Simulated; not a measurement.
# FeAgO2: parallel and opposed starts, part 2 of 2

Aim: find out whether FeAgO2 carries moments, and which collinear order costs least.

Plane-wave spin-polarised DFT; first run at PBEsol with U = 4.5 eV on Fe d; each input names its own settings.

So far, largest site moment (μB): step 2 (start 1: ferro +) 3.94; step 3 (order 2, typed as antiferro q=(0,0,1/2) +−) 3.92; step 4 (run 3 (antiferro q=(1/2,1/2,1/2) +−)) 3.94.

### Step 5. Run 4 (antiferro q=(0,1/2,1/2) +−)

Level of this step: PBEsol with U = 4.5 eV on Fe d; plane-wave spin-polarised DFT, collinear, default PAW files, self-consistent single point.

To compare like with like, the orbital state of the lowest run so far is carried over.

The cell is doubled to 8 atoms to hold this order.

This run holds the same structure in another cell (a 12.881 → 6.440 Å, b 12.517 → 12.881 Å, α 13.9 → 13.6°, β 13.6 → 23.9°, γ 13.6 → 27.3°).

Contents of input.yaml:

```yaml
crystal:
  lattice:
    - [1.51955, 0.8773126015, 6.1966666667]
    - [-3.0391, 1.754625203, 12.3933333334]
    - [-1.51955, -0.8773126016, 12.3933333334]
  atoms:
    - { symbol: Fe, position: [0.5, 0.0, 0.5], spin: 4.0 }
    - { symbol: Fe, position: [0.5, 0.5, 0.5], spin: -4.0 }
    - { symbol: Ag, position: [0.0, 0.0, 0.0] }
    - { symbol: Ag, position: [0.0, 0.5, 0.0] }
    - { symbol: O, position: [0.1112, 0.0, 0.1112] }
    - { symbol: O, position: [0.1112, 0.5, 0.1112] }
    - { symbol: O, position: [0.8888, 0.0, 0.8888] }
    - { symbol: O, position: [0.8888, 0.5, 0.8888] }
magnetization:
  spin_polarized: true
kpoints:
  mp_grid: { grid: [10, 5, 10] }
hamiltonian:
  xc: pbesol
  hubbard:
    occupation_matrices:
      a0_more:
        matrix:
          - [0.9972, 0.0, 0.0005, 0.0001, 0.0]
          - [0.0, 0.993, 0.0, 0.0, -0.0029]
          - [0.0005, 0.0, 0.9942, -0.0028, 0.0]
          - [0.0001, 0.0, -0.0028, 0.9955, 0.0]
          - [0.0, -0.0029, 0.0, 0.0, 0.9955]
      a0_less:
        matrix:
          - [0.0687, 0.0, -0.0038, 0.0034, 0.0]
          - [0.0, 0.2227, 0.0, 0.0, 0.0994]
          - [-0.0038, 0.0, 0.2052, 0.0998, 0.0]
          - [0.0034, 0.0, 0.0998, 0.1638, 0.0]
          - [0.0, 0.0994, 0.0, 0.0, 0.1705]
    sites:
      - { site: 0, l: d, u_eff: 4.5, starting_ns: [{ spin: up, occupation_matrix: a0_more }, { spin: down, occupation_matrix: a0_less }] }
      - { site: 1, l: d, u_eff: 4.5, starting_ns: [{ spin: up, occupation_matrix: a0_less }, { spin: down, occupation_matrix: a0_more }] }
scf:
  occupations: { method: fermi_dirac, width: 0.1 }
  lower_state_search: "off"
checkpoint:
  write: ground.run
  compress: false
  write_wavefunctions: false
  write_every: 100000
```

Launch:

```
dft run input.yaml --threads 4 --pin off --max-ram 8192MiB --backend cpu --events-out ev --progress --plain --runs-dir out
```

Numbers of over 12 decimals in the logs are rounded to 6 here.

Log:

```text
[...]
Crystal: 8 atoms, lattice volume = 99.131 Å³
Basis set: ecut = 420 eV, 1925 PW (Γ), FFT grids on a1, a2−a3, −2a1+a3
Bands: 62, of which v1, the nominal top of the filled ones, is band 47 counted from 1 (46 counted from 0)
Symmetry: 2 space group operations
k-points: 252 of 500
[...]
Starting moments: Σ|m| = 8 μB on 2 of 8 sites
[...]
Free energy (F): -26178.286403 eV
[...]
Internal energy: -26178.285597 eV  (E = F + TS)
E sigma→0 (E₀):  -26178.286000 eV
Entropy (-TS):   -0.000807 eV (-0.101 meV/atom)
Fermi energy:    12.196227 eV
[...]
--- Specified on-site occupations, and those of the state reported ---
  electrons in the specified blocks: 11.6126 specified, 11.6134 found
[...]
Occupation matrices written to <dir>
[key lines of the parts left out:]
SCF converged after 15 iterations
Magnetization: 0.0000 μB (47.0000 up, 47.0000 down)
```

Run time: 79 s. Hardware: 4 threads of Arm Neoverse N1, shared host; peak memory 2.2 GiB.

The run ends antiferromagnetic, with moments up to 3.92 μB, 6.59 meV an atom below the first run in free energy.

### Step 6. Run 5 (antiferro q=(0,0,1/2) +−)

An open shell under U can end in several orbital states, so this order is run again from the occupation matrices of the lowest run so far.

Contents of input.yaml:

```yaml
crystal:
  lattice:
    - [1.51955, 0.8773126015, 6.1966666667]
    - [-1.51955, 0.8773126015, 6.1966666667]
    - [0.0, -3.5092504062, 12.3933333334]
  atoms:
    - { symbol: Fe, position: [0.5, 0.5, 0.25], spin: 4.0 }
    - { symbol: Fe, position: [0.5, 0.5, 0.75], spin: -4.0 }
    - { symbol: Ag, position: [0.0, 0.0, 0.0] }
    - { symbol: Ag, position: [0.0, 0.0, 0.5] }
    - { symbol: O, position: [0.1112, 0.1112, 0.0556] }
    - { symbol: O, position: [0.1112, 0.1112, 0.5556] }
    - { symbol: O, position: [0.8888, 0.8888, 0.4444] }
    - { symbol: O, position: [0.8888, 0.8888, 0.9444] }
magnetization:
  spin_polarized: true
kpoints:
  mp_grid: { grid: [10, 10, 5] }
hamiltonian:
  xc: pbesol
  hubbard:
    occupation_matrices:
      a0_more:
        matrix:
          - [0.9972, -0.0004, -0.0002, 0.0, -0.0001]
          - [-0.0004, 0.9939, 0.0005, 0.0, -0.0029]
          - [-0.0002, 0.0005, 0.9932, -0.0029, 0.0]
          - [0.0, 0.0, -0.0029, 0.9955, -0.0001]
          - [-0.0001, -0.0029, 0.0, -0.0001, 0.9954]
      a0_less:
        matrix:
          - [0.0687, 0.0029, 0.0017, -0.0016, -0.0027]
          - [0.0029, 0.2093, -0.0078, 0.0001, 0.0997]
          - [0.0017, -0.0078, 0.2183, 0.0995, 0.0001]
          - [-0.0016, 0.0001, 0.0995, 0.1695, -0.0031]
          - [-0.0027, 0.0997, 0.0001, -0.0031, 0.1659]
    sites:
      - { site: 0, l: d, u_eff: 4.5, starting_ns: [{ spin: up, occupation_matrix: a0_more }, { spin: down, occupation_matrix: a0_less }] }
      - { site: 1, l: d, u_eff: 4.5, starting_ns: [{ spin: up, occupation_matrix: a0_less }, { spin: down, occupation_matrix: a0_more }] }
scf:
  occupations: { method: fermi_dirac, width: 0.1 }
  lower_state_search: "off"
checkpoint:
  write: ground.run
  compress: false
  write_wavefunctions: false
  write_every: 100000
```

Log:

```text
[...]
Crystal: 8 atoms, lattice volume = 99.131 Å³
Basis set: ecut = 420 eV, 1917 PW (Γ), FFT grids on a1−a2, a2, −a1−a2+a3
Bands: 62, of which v1, the nominal top of the filled ones, is band 47 counted from 1 (46 counted from 0)
Symmetry: 2 space group operations
k-points: 252 of 500
[...]
Starting moments: Σ|m| = 8 μB on 2 of 8 sites
[...]
Free energy (F): -26178.282312 eV
[...]
Internal energy: -26178.281632 eV  (E = F + TS)
E sigma→0 (E₀):  -26178.281972 eV
Entropy (-TS):   -0.000680 eV (-0.085 meV/atom)
Fermi energy:    12.163433 eV
[...]
--- Specified on-site occupations, and those of the state reported ---
  electrons in the specified blocks: 11.6138 specified, 11.6125 found
[...]
Occupation matrices written to <dir>
[key lines of the parts left out:]
SCF converged after 14 iterations
Magnetization: 0.0000 μB (47.0000 up, 47.0000 down)
```

Elapsed: 61 s, on 4 threads; peak memory 2.2 GiB; 4 min of CPU time.

The run ends antiferromagnetic, with moments up to 3.92 μB, 6.07 meV an atom below the first run in free energy.

It ends on the same state as the earlier run of this order.

### Step 7. Order 6, typed as antiferro q=(1/2,1/2,1/2) +−

The same order again, its shells started from the orbital state of the lowest run.

input.yaml, the sections that differ from step 6:

```yaml
crystal:
  lattice:
    - [3.0391, 1.754625203, 12.3933333334]
    - [0.0, 1.754625203, 12.3933333334]
    - [1.51955, -0.8773126016, 12.3933333334]
  atoms:
    - { symbol: Fe, position: [0.75, 0.5, 0.5], spin: 4.0 }
    - { symbol: Fe, position: [0.25, 0.5, 0.5], spin: -4.0 }
    - { symbol: Ag, position: [0.0, 0.0, 0.0] }
    - { symbol: Ag, position: [0.5, 0.0, 0.0] }
    - { symbol: O, position: [0.9444, 0.1112, 0.1112] }
    - { symbol: O, position: [0.4444, 0.1112, 0.1112] }
    - { symbol: O, position: [0.5556, 0.8888, 0.8888] }
    - { symbol: O, position: [0.0556, 0.8888, 0.8888] }
kpoints:
  mp_grid: { grid: [5, 10, 10] }
# magnetization, hamiltonian, scf, checkpoint: as in step 6
```

Log:

```text
[...]
Crystal: 8 atoms, lattice volume = 99.131 Å³
Basis set: ecut = 420 eV, 1931 PW (Γ), FFT grids on a1−a3, a2−a3, a3
Bands: 62, of which v1, the nominal top of the filled ones, is band 47 counted from 1 (46 counted from 0)
Symmetry: 2 space group operations
k-points: 252 of 500
[...]
Starting moments: Σ|m| = 8 μB on 2 of 8 sites
[...]
Free energy (F): -26178.248460 eV
[...]
Internal energy: -26178.247727 eV  (E = F + TS)
E sigma→0 (E₀):  -26178.248094 eV
Entropy (-TS):   -0.000733 eV (-0.092 meV/atom)
Fermi energy:    12.108680 eV
[...]
--- Specified on-site occupations, and those of the state reported ---
  electrons in the specified blocks: 11.6138 specified, 11.6008 found
[...]
Occupation matrices written to <dir>
[key lines of the parts left out:]
SCF converged after 14 iterations
Magnetization: 0.0000 μB (47.0000 up, 47.0000 down)
```

The job ended after 57 s (4 threads; peak memory 2.2 GiB).

The run ends antiferromagnetic, with moments up to 3.94 μB, 1.84 meV an atom below the first run in free energy.

It ends on the same state as the earlier run of this order.

### Step 8. Order 7, typed as ferro +

An open shell under U can end in several orbital states, so this order is run again from the occupation matrices of the lowest run so far.

Contents of input.yaml:

```yaml
crystal:
  lattice:
    - [1.51955, 0.8773126015, 6.1966666667]
    - [-1.51955, 0.8773126015, 6.1966666667]
    - [0.0, -1.7546252031, 6.1966666667]
  atoms:
    - { symbol: Fe, position: [0.5, 0.5, 0.5], spin: 4.0 }
    - { symbol: Ag, position: [0.0, 0.0, 0.0] }
    - { symbol: O, position: [0.1112, 0.1112, 0.1112] }
    - { symbol: O, position: [0.8888, 0.8888, 0.8888] }
magnetization:
  spin_polarized: true
kpoints:
  mp_grid: { grid: [10, 10, 10] }
hamiltonian:
  xc: pbesol
  hubbard:
    occupation_matrices:
      a0_more:
        matrix:
          - [0.9972, -0.0004, -0.0002, 0.0, -0.0001]
          - [-0.0004, 0.9939, 0.0005, 0.0, -0.0029]
          - [-0.0002, 0.0005, 0.9932, -0.0029, 0.0]
          - [0.0, 0.0, -0.0029, 0.9955, -0.0001]
          - [-0.0001, -0.0029, 0.0, -0.0001, 0.9954]
      a0_less:
        matrix:
          - [0.0687, 0.0029, 0.0017, -0.0016, -0.0027]
          - [0.0029, 0.2093, -0.0078, 0.0001, 0.0997]
          - [0.0017, -0.0078, 0.2183, 0.0995, 0.0001]
          - [-0.0016, 0.0001, 0.0995, 0.1695, -0.0031]
          - [-0.0027, 0.0997, 0.0001, -0.0031, 0.1659]
    sites:
      - { site: 0, l: d, u_eff: 4.5, starting_ns: [{ spin: up, occupation_matrix: a0_more }, { spin: down, occupation_matrix: a0_less }] }
scf:
  occupations: { method: fermi_dirac, width: 0.1 }
  lower_state_search: "off"
checkpoint:
  write: ground.run
  compress: false
  write_wavefunctions: false
  write_every: 100000
```

Log:

```text
[...]
Crystal: 4 atoms, lattice volume = 49.565 Å³
Basis set: ecut = 420 eV, 951 PW (Γ), FFT grids on a1−a3, a2−a3, a3
Bands: 31, of which v1, the nominal top of the filled ones, is band 24 counted from 1 (23 counted from 0)
Symmetry: 2 space group operations
k-points: 504 of 1000
[...]
Starting moments: Σ|m| = 4 μB on 1 of 4 sites
[...]
Free energy (F): -13089.116861 eV
[...]
Internal energy: -13089.116151 eV  (E = F + TS)
E sigma→0 (E₀):  -13089.116506 eV
Entropy (-TS):   -0.000710 eV (-0.178 meV/atom)
Fermi energy:    12.140753 eV
[...]
--- Specified on-site occupations, and those of the state reported ---
  electrons in the specified blocks: 5.8069 specified, 5.7988 found
[...]
Occupation matrices written to <dir>
[key lines of the parts left out:]
SCF converged after 15 iterations
Magnetization: 4.9991 μB (25.9995 up, 21.0005 down)
```

Wall time 58 s (4 threads); peak memory 1.4 GiB.

The run ends ferromagnetic, with moments up to 3.94 μB.

It ends on the same state as the earlier run of this order.

### Step 9. Energies of the orders

Lowest of the starts tried; no proof of the ground state. Ranking, by row:

| typed order | final state | order kept | energy over the lowest (meV an atom) | energy (meV a magnetic atom) | largest moment (μB) | net moment (μB a cell) | atoms |
| --- | --- | --- | --- | --- | --- | --- | --- |
| antiferro q=(0,1/2,1/2) +- | antiferromagnetic | yes | 0 | 0 | 3.919 | 0 | 8 |
| antiferro q=(0,0,1/2) +- | antiferromagnetic | yes | 0.511 | 2.045 | 3.92 | 0 | 8 |
| antiferro q=(1/2,1/2,1/2) +- | antiferromagnetic | yes | 4.743 | 18.97 | 3.941 | 0 | 8 |
| ferro + | ferromagnetic | yes | 6.585 | 26.34 | 3.944 | 4.999 | 4 |

### Step 10. Outcome

| Item | Value |
| --- | --- |
| lowest state found | antiferromagnetic (typed antiferro q=(0,1/2,1/2) +−) |
| largest site moment in that state | 3.92 μB |
| net moment a cell in that state | 0 μB |
| next state | antiferromagnetic, 2.05 meV a magnetic atom higher |

What this shows: Of the runs that finished, the antiferromagnetic state from the start «antiferro q=(0,1/2,1/2) +−» lies lowest, with moments up to 3.92 μB, 2.0 meV a magnetic atom below the next, another antiferromagnetic state. The moments on Fe change by no more than 1 % between the orders, so they keep their size.

To bear in mind: Only 4 distinct end states were reached, which is no proof of the ground state: further patterns and wavevectors are not in the ranking. The cell is a database entry; whether it is the phase that this substance takes at low temperature was not checked, so the results belong to this structure alone. The program's own search for lower states was off in the run that this rests on.

[Logs and program files are shortened in this print: banners, set-up blocks, solver, clock and traceback lines can be left out without a mark of their own.]

[Logs are printed without paths, hosts, clocks, repeated set-up lines and the standing remarks that a program may print on its own settings, such as how far it seeks lower states.]

[Hosts, paths, dates, database ids (printed as entryN), source tags and the programs' standing remarks are cut or masked in the printed files.]

[Where a cell is said to come from a database of computed structures, the database is the Materials Project.]
